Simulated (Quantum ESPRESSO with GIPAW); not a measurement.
# ZnF2: telling polymorphs apart by 19F NMR

All values are calculated: GIPAW with PBEsol, plane-wave PAW files from pslibrary 1.0.0 recipes, without spin-orbit coupling (Quantum ESPRESSO with GIPAW, a patched development version). To turn shieldings into shifts, lines fitted to measured solids are used. 19F: δ = (90.6 − σ) / 1.258, zero at CFCl3, fitted to 14 measured values, from BaF2, BaLiF3, CdF2, InF3, K3YF6, KF, LiF, MgF2 and NaF and others, with a scatter of 7.1 ppm r.m.s. (CaF2 and ScF3 fall off this line, as semilocal functionals put their cations' empty d or f shells too low, and are left out), on σ without the shape term. Kinds of site that fitted badly were split off after the misses were seen, so the scatter is that of the points kept. Spans are on the shift scale, from tensors without the shape term.

Some cells are computed entries of the Materials Project and may be hypothetical forms.

2 structures of ZnF2 from crystal databases, some of which may be hypothetical or stable only far from ambient conditions:

```tsv
form	space group	atoms in the primitive cell	its edges (Å)	geometry	F sites
A	P4_2/mnm	6	4.70, 4.70, 3.13	atoms relaxed	bound to Zn3 (4 atoms)
B	Pbcn	12	4.68, 5.66, 5.14	atoms relaxed	bound to Zn3 (8 atoms)
```

One of them gives these 19F lines:

```tsv
δ_iso (ppm)	relative area	span (ppm)
-197.1	1	46.5
```

Simulated spectrum, 19F MAS at 60 kHz, 9.4 T (376.7 MHz), lines broadened by 2 ppm; rigid lattice, with dipolar and J couplings left out: a single narrow line at -197.1 ppm.

**Question.** Which form is it?

Form A (P4_2/mnm). The calculated lines of all forms:

```tsv
form	δ_iso (ppm)	relative area	span (ppm)
A	-197.1	1	46.5
B	-193.9	1	36.5
```

What tells it apart: from B, the span (47 against 37 ppm).

Wall times in the study that this comes from, which may hold more runs than are used here (PBEsol, ZnF2, cutoff 55 Ry), all on 4 MPI ranks of Arm Neoverse V1, shared host:

| program | run | atoms | k-mesh | wall time |
| --- | --- | --- | --- | --- |
| Quantum ESPRESSO's pw.x | SCF | 12 | 5×4×5 | 2 min |
| Quantum ESPRESSO's gipaw.x | NMR shieldings | 12 | 5×4×5 | 28 min |
| Quantum ESPRESSO's pw.x | SCF | 6 | 5×5×7 | 25 s |
| Quantum ESPRESSO's gipaw.x | NMR shieldings | 6 | 5×5×7 | 4.6 min |

Each time is that of one step. Some steps read the files of earlier runs, which need not all be listed here.

[Logs are printed without paths, hosts, clocks, repeated set-up lines and the standing remarks that a program may print on its own settings, such as how far it seeks lower states.]

[Hosts, paths, dates, database ids (printed as entryN), source tags and the programs' standing remarks are cut or masked in the printed files.]

[This study's Quantum ESPRESSO runs used a patched development version (8.0dev).]
